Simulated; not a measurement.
# S_N (0) in a 104-atom cell of Li9S3N (Pm-3m), part 2 of 2

How does the lattice of Li9S3N (Pm-3m) respond to S_N at charge 0, and which states lie at the filling edge? The model is a cell of 104 host atoms with 1 N taken out and 1 S put in.

Plane-wave PAW DFT, PBEsol; relaxation and single points of a defect supercell.

So far: Starting point; Relaxing the atoms, PBEsol.

**3. Levels and charges at this geometry**

Level of this step: plane-wave PAW DFT, PBEsol; single point of a neutral defect supercell on the structure relaxed with PBEsol.

This run also reports how far each state near the gap is spread, and the spin density at the nuclei.

File q0_M1.point/input.yaml:

```yaml
crystal:
  checkpoint: "../q0_M1.relax_smeared.run"
  host: checkpoint
basis:
  ecutwfc: 420
  xc_grid: 2
hamiltonian:
  xc: pbesol
kpoints:
  mp_grid: { grid: [1, 1, 1] }
magnetization:
  spin_polarized: true
  initial_magnetization: 1
  spin_locking: { lock_magnetization: hard }
scf:
  occupations: { method: fermi_dirac, width: 0.01 }
  max_iter: 80
output:
  forces: true
  eigenvalues: true
  charged_corrections:
    epsilon: 4.54
    static_epsilon: 11.18
    defect_position: [0.5, 0.5, 0.5]
  eigenstates: { localisation: true }
  populations: true
  efg: {}
  band_densities: [{ bands: [v1, v1] }, { bands: [c1, c1] }]
  write_density: true
  write_potential: true
  volumetric_format: npy
  elf: true
checkpoint:
  read: "../q0_M1.relax_smeared.run"
  write: "../q0_M1.point.run"
  compress: false
  write_wavefunctions: false
  write_every: 100000
```

Run with:

```sh
> dft run input.yaml --threads 4 --pin off --max-ram 7536MiB --backend cpu --events-out ev --progress --plain --runs-dir out
```

Numbers of over 12 decimals in the logs are rounded to 6 here.

The program printed:

```text
[...]
crystal.checkpoint: the structure is that of <dir>, a `relax` run, at its step 10: its result, under pbesol at a charge of 0 e; 104 atoms read, 0 with a starting moment; crystal.structure_sha256 for this input is
[...]
Crystal: 104 atoms, lattice volume = 1298.402 Å³
Basis set: ecut = 420 eV, 25413 PW (Γ), exchange–correlation on 150×150×150 points (8 copies of the dense FFT grid, shifted against one another)
Bands: 305, of which v1, the nominal top of the filled ones, is band 201 counted from 1 (200 counted from 0)
Symmetry: 1 space group operations
[...]
k-points: 1
[...]
Stability of the state it starts from, as read at its close in the collinear treatment: not read negative (Ritz values of 1 − χ₀K, real part plus size of imaginary part, from 1.1 to 1.3, by its mixing steps under no symmetry); [...]
Starting moments: Σ|m| = 1 μB on 104 of 104 sites; this step starts from the density that it was given
[...]
SCF iter   1: F=—  HF=-39498.985411 eV  |F-HF|=—  |Δ(HF+E_count)|=         —  Δρ=1.46e-7 (↑1.46e-7 ↓9.53e-8)  dr2=3.04e-10  dr2_m=1.25e-10  M=1.000 μB ∫|m|=1.286 μB  β_m=0.30  ethr=1.00e-12  ⟨swp⟩=3.0  Hψ=1410  notcnv=0
[...]
SCF iter   2: F=-39498.985411 eV  HF=-39498.985411 eV  |F-HF|=4.80e-10  |Δ(HF+E_count)|=  4.15e-10  Δρ=1.23e-7 (↑1.23e-7 ↓7.22e-8)  dr2=2.26e-10  dr2_m=8.89e-11  M=1.000 μB ∫|m|=1.286 μB  ethr=1.00e-12  ⟨swp⟩=4.5  Hψ=1663  notcnv=0
SCF 1 converged in 2 iterations: F = -39498.985411 eV  dr2 = 2.26e-10
[...]
SCF converged after 2 iterations
[...]
Magnetization: 1.0000 μB (201.0000 up, 200.0000 down)
Absolute magnetization: 1.2848 μB (∫|ρ↑−ρ↓|, with the PAW one-centre terms)
[...]
Per-site moments (μB) at R_I (Å): [(0.00226272, 0.843835), (0.0019721, 0.834032), (0.00323495, 0.956833), [... 101 left out ...]
Free energy (F): -39498.985411 eV
[...]
Internal energy: -39498.985156 eV  (E = F + TS)
E sigma→0 (E₀):  -39498.985283 eV
Entropy (-TS):   -0.000255 eV (-0.002 meV/atom)
Fermi energy:    6.065596 (↑ 6.065629, ↓ 4.981185) eV
[...]
--- Forces (eV/Å), atoms counted from 1 ---
  atom   1  Li     0.00019952    -0.00202586    -0.00158387
  atom   2  Li    -0.00042329    -0.00156418     0.00260355
  atom   3  Li    -0.00027734     0.00281081    -0.00218895
  [... 15 atoms left out ...]
  atom  19  Li     0.00005562     0.00307953     0.00242685
  [... 7 atoms left out ...]
  atom  27  Li    -0.00013994    -0.00288451    -0.00257277
  [... 16 atoms left out ...]
  atom  44  Li     0.00003443    -0.00272194     0.00215836
  [... 15 atoms left out ...]
  atom  60  Li     0.00043682     0.00226250    -0.00247483
  [... 8 atoms left out ...]
  atom  69  Li     0.00049871     0.00260239     0.00271111
  [... 17 atoms left out ...]
  atom  87  Li     0.00000907    -0.00250307    -0.00255541
  [... 2 atoms left out ...]
  atom  90  S      0.00086641     0.00025886     0.00003834
  [... 2 atoms left out ...]
  atom  93  Li     0.00052200    -0.00284466     0.00252668
  [... 10 atoms left out ...]
  atom 104  S     -0.00053936     0.00016215     0.00001114
  max |Σ_I F_I| component: 8.32e-6 eV/Å
--- PAW observables at the nuclei: V_zz in 10²¹ V/m², potentials from the cell's mean, atoms counted from 1 ---
  [... 4 lines on atoms farther from the defect left out ...]
  atom   3  Li V_zz =    +0.038566   η = 0.5722   by run symmetry: allowed
            electrostatic potential = -165.644912 V   contact ρ = 93.082138 e/Å³   contact ρ_s (e/Å³): all electrons -0.001040, valence -0.000893
  [... 30 lines on atoms farther from the defect left out ...]
  atom  19  Li V_zz =    +0.038590   η = 0.5650   by run symmetry: allowed
[...]
atom  27  Li V_zz =    +0.038560   η = 0.5671   by run symmetry: allowed
[...]
atom  44  Li V_zz =    +0.038563   η = 0.5731   by run symmetry: allowed
[...]
atom  60  Li V_zz =    +0.038501   η = 0.5709   by run symmetry: allowed
[...]
atom  69  Li V_zz =    +0.038502   η = 0.5701   by run symmetry: allowed
[...]
atom  87  Li V_zz =    +0.038532   η = 0.5685   by run symmetry: allowed
[...]
atom  90  S  V_zz =    +2.301750   η = 0.1750   by run symmetry: allowed
[...]
atom  93  Li V_zz =    +0.038533   η = 0.5694   by run symmetry: allowed
[...]
atom 104  S  V_zz =    +0.146425   η = 0.1720   by run symmetry: allowed
[...]
--- Band table (eV) ---
[...]
--- Löwdin populations: 104 sites ---
  site symbol       q [e]    m [muB]
     0     Li      2.3569     0.0020
     1     Li      2.3570     0.0016
     2     Li      2.3565     0.0015
  [... 15 atoms left out ...]
    18     Li      2.3565     0.0015
  [... 7 atoms left out ...]
    26     Li      2.3565     0.0015
  [... 16 atoms left out ...]
    43     Li      2.3565     0.0015
  [... 15 atoms left out ...]
    59     Li      2.3565     0.0015
  [... 8 atoms left out ...]
    68     Li      2.3565     0.0015
  [... 17 atoms left out ...]
    86     Li      2.3565     0.0015
  [... 2 atoms left out ...]
    89      S      7.0895    -0.0008
  [... 2 atoms left out ...]
    92     Li      2.3565     0.0015
  [... 10 atoms left out ...]
   103      S      7.1416    -0.0054
  spilling = 0.017787 (of n_electrons = 401.000000)
--- Band densities, each state counted as filled ---
  window                                       electrons  max residual (eV)  cut levels
  bands: [v1, v1]                    1.000000 + 1.000000             6.1e-6           0
  bands: [c1, c1]                    1.000000 + 1.000000             3.8e-6           0
```

The job ended after 29 s (4 threads of Arm Neoverse V1, shared host; peak memory 2.2 GiB).

States next to the filling edge at the first k-point, on the run's own zero (eigenstates.tsv). The participation number counts the atoms that a state is spread over, of 104; bands count from 0.

```tsv
spin	band	energy (eV)	occupation	participation	largest share on	share
down	194	3.638	1.00	13.1	N39	0.18
down	195	3.653	1.00	12.8	N65	0.18
down	196	3.655	1.00	12.8	N26	0.18
down	197	3.761	1.00	18.9	N78	0.12
down	198	3.774	1.00	18.3	N52	0.13
down	199	3.776	1.00	18.3	N91	0.13
down	200	6.182	0.00	88.1	Li3	0.01
down	201	6.196	0.00	88.0	Li3	0.01
down	202	6.614	0.00	48.4	Li7	0.04
down	203	7.489	0.00	100.4	Li2	0.01
down	204	7.729	0.00	51.9	Li20	0.04
up	195	3.656	1.00	12.8	N65	0.19
up	196	3.659	1.00	12.8	N26	0.19
up	197	3.760	1.00	18.9	N78	0.12
up	198	3.778	1.00	18.3	N52	0.13
up	199	3.780	1.00	18.3	N91	0.13
up	200	6.002	1.00	87.4	Li3	0.01
up	201	6.129	0.00	88.0	Li3	0.01
up	202	6.584	0.00	52.3	Li7	0.04
up	203	7.398	0.00	100.4	Li2	0.01
up	204	7.641	0.00	89.1	S104	0.02
up	205	7.656	0.00	92.6	Li8	0.01
```

Under PBEsol at the zone centre alone, the highest filled state is spin up, spread over 87 of 104 atoms, and the lowest empty one, 0.13 eV above it, is spin up, spread over 88 of 104 atoms.

Löwdin populations of the atoms near the centre, and their excess over far atoms of the same element, which can also hold differences between inequivalent host sites (the log counts sites from 0):

```tsv
atom	distance from the centre (Å)	electrons	excess
S104	0.01	7.142	0.052
Li87	2.31	2.357	0.000
Li60	2.32	2.357	0.000
Li93	2.32	2.357	0.000
Li27	2.32	2.357	0.000
Li69	2.32	2.357	0.000
Li3	2.32	2.357	0.000
Li44	2.32	2.357	0.000
```

The atoms' spheres hold 0.07 of the 1 μB, none over 0.02 μB.

Isotropic hyperfine couplings from the contact spin densities (Fermi contact term with core polarisation, no dipolar part), the largest:

```tsv
atom	isotope	distance from the centre (Å)	contact spin density (e/Å³)	A (MHz)
S103	33S	3.89	0.494	25.1
S38	33S	3.89	0.494	25.1
S90	33S	3.88	0.494	25.1
S51	33S	3.89	0.494	25.1
S25	33S	6.69	0.438	22.3
S64	33S	6.68	0.438	22.3
S12	33S	6.69	0.438	22.3
S77	33S	6.69	0.438	22.3
S76	33S	3.90	0.122	6.2
S89	33S	3.89	0.122	6.2
```

Spin density in the ac plane at fractional y = 0.500, through the centre, with atoms of S and N within 0.45 Å of it.

Ten even steps from '0' (-8.22 × 1e-3 e/Å³) to '9' (1.81 × 1e-3 e/Å³), each cell a mean:
```
2578999999998752368899999999863
7789999999999877788999999999887
8899999888999988889999888999988
9999988778889999999988878889999
9999877888888999999888887788999
9998878999888999999888998878999
9998878998888999999888998888999
9999887888889999999888888888999
8999988888899999999998888899998
8889999999999988899999999999988
5688999999999887889999999999876
0378999999999878788999999998861
2578999999999877789999999999863
7789999999999988889999999999887
8899998889999999999999888999988
9999888888889999999988888889999
9998888888888999999888888888999
9998888999888999999888999878899
9998878888888999999888888788999
9999887777889999999888777788999
8999988888899998899998888899998
8889999999999888889999999999988
5688999999998865678999999999876
0478999999998740168899999998862
```
Columns run along a (10.9 Å), rows up along c (10.9 Å). Atoms in or near the plane, at fractional coordinates: S at (0.25, 0.25), N at (0.00, 0.00), S at (0.25, 0.75), N at (0.00, 0.50), S at (0.75, 0.25), N at (0.50, 0.00), S at (0.75, 0.75), S at (0.50, 0.50).

Valence density in the ac plane at fractional y = 0.500, through the centre, with atoms of S and N within 0.45 Å of it. It is the smooth field of the valence electrons, not physical close to the nuclei.

Ten even steps from '0' (0.0 e/Å³) to '9' (3.4 e/Å³), each cell a mean:
```
8510000000000158731000000000137
2100000000000012210000000000012
0000000000000000000000000000000
0000001111000000000000111000000
0000012332100000000001222200000
0000023113100000000012212210000
0000013223100000000012322210000
0000001221000000000001222100000
0000000000000000000000000000000
1000000000000011100000000000000
4310000000000123321000000000014
9620000000000221231000000000138
8510000000000232221000000000137
2100000000000122210000000000012
0000000000000000000000000000000
0000000110000000000000111000000
0000012332100000000001232100000
0000023113100000000012212210000
0000013223100000000012322210000
0000011221000000000001222100000
0000000000000000000000000000000
1000000000000001100000000000000
4310000000000134420000000000014
9620000000000269841000000000148
```
Columns run along a (10.9 Å), rows up along c (10.9 Å). Atoms in or near the plane, at fractional coordinates: S at (0.25, 0.25), N at (0.00, 0.00), S at (0.25, 0.75), N at (0.00, 0.50), S at (0.75, 0.25), N at (0.50, 0.00), S at (0.75, 0.75), S at (0.50, 0.50).

ELF in the ac plane at fractional y = 0.500, through the centre, with atoms of S and N within 0.45 Å of it. It is the smooth field of the valence electrons, not physical close to the nuclei.

Values, 13 rows by 16 columns, each cell a mean:
```
0.72 0.69 0.27 0.09 0.08 0.19 0.59 0.76 0.72 0.69 0.28 0.09 0.08 0.18 0.59 0.76
0.54 0.23 0.28 0.59 0.62 0.36 0.17 0.49 0.55 0.23 0.26 0.58 0.62 0.38 0.17 0.47
0.09 0.21 0.74 0.73 0.66 0.80 0.33 0.09 0.09 0.20 0.71 0.75 0.65 0.81 0.35 0.09
0.06 0.24 0.77 0.65 0.54 0.81 0.37 0.05 0.04 0.22 0.75 0.68 0.52 0.82 0.40 0.07
0.40 0.17 0.39 0.71 0.73 0.47 0.19 0.40 0.44 0.22 0.35 0.70 0.74 0.51 0.16 0.34
0.77 0.60 0.21 0.14 0.13 0.16 0.63 0.81 0.78 0.74 0.25 0.12 0.14 0.15 0.48 0.76
0.55 0.77 0.39 0.07 0.04 0.26 0.78 0.58 0.40 0.83 0.42 0.05 0.05 0.26 0.70 0.68
0.75 0.48 0.16 0.24 0.25 0.16 0.51 0.80 0.81 0.63 0.20 0.22 0.26 0.16 0.36 0.71
0.27 0.15 0.53 0.80 0.80 0.61 0.19 0.24 0.27 0.16 0.48 0.79 0.81 0.65 0.20 0.22
0.05 0.26 0.79 0.57 0.43 0.82 0.40 0.05 0.04 0.24 0.77 0.61 0.40 0.83 0.43 0.06
0.16 0.17 0.67 0.81 0.78 0.74 0.26 0.14 0.16 0.17 0.64 0.81 0.77 0.77 0.28 0.13
0.66 0.33 0.19 0.42 0.45 0.23 0.24 0.61 0.66 0.34 0.18 0.41 0.46 0.25 0.23 0.60
0.62 0.74 0.34 0.07 0.06 0.23 0.66 0.71 0.62 0.74 0.35 0.07 0.06 0.22 0.66 0.72
```
Columns run along a (10.9 Å), rows up along c (10.9 Å). Atoms in or near the plane, at fractional coordinates: S at (0.25, 0.25), N at (0.00, 0.00), S at (0.25, 0.75), N at (0.00, 0.50), S at (0.75, 0.25), N at (0.50, 0.00), S at (0.75, 0.75), S at (0.50, 0.50).

From the caveats of place-levels on the PBEsol run of this state at the zone centre alone, each cut to its opening words:

- charge 0 (1 μB): its only k-point is the zone centre, where a defect's energies can be off by tenths of an eV or more
- charge 0 (1 μB): its displacements don't fall off away from the defect: farther atoms stand 0.03 Å off the host's places

**4. Summary of results**

```json
{
 "charge": "0",
 "total moment": "1.00 μB, locked in the input",
 "energy gained in the first finished relaxation of this state as set up": "3.03 eV, from the randomly displaced start",
 "largest displacement from the ideal sites": "0.27 Å",
 "neighbours of S104": "Li 2.32, Li 2.32, Li 2.32, Li 2.32, Li 2.32, Li 2.32, Li 2.32, Li 2.32 Å",
 "move of S104 off its site": "0.00 Å",
 "highest filled state at the first k-point": "spin up, spread over 87 of 104 atoms",
 "lowest empty state at the first k-point": "0.13 eV above it, spin up, spread over 88 of 104 atoms"
}
```

In words: At charge 0 the cell relaxes by 3.03 eV from its start (a figure that depends in part on that start) in its first finished relaxation; after the last one (PBEsol) atoms stand up to 0.27 Å from the ideal sites; at the first k-point the highest filled state is spread over 87 of 104 atoms and the lowest empty one lies 0.13 eV above it. place-levels (PBEsol) holds charge 0 at 1 μB. The energy fell by 3.028 eV from the randomly displaced start; against the sites as typed, Li19 ends farthest off, by 0.27 Å, once the mean shift is taken out. Under PBEsol the spin or a carrier reads as spread out; as far as it is, those hyperfine couplings shrink as the cell grows and aren't those of a centre alone. Limits: sampling at the zone centre alone can move energies of charged and open-shell states by tenths of an eV or more in cells of this size; PBEsol makes the gap too small and tends to spread out bound carriers.

[Logs are printed without paths, hosts, clocks, repeated set-up lines and the standing remarks that a program may print on its own settings, such as how far it seeks lower states.]

[Hosts, paths, dates, database ids (printed as entryN), source tags and the programs' standing remarks are cut or masked in the printed files.]

[A defect's name tells the site on which it was built; relaxed atoms can leave that site.]

[For some hosts the program warned that the k-mesh of the response run may be too coarse for force constants and the static dielectric constant; such warnings are not shown here.]
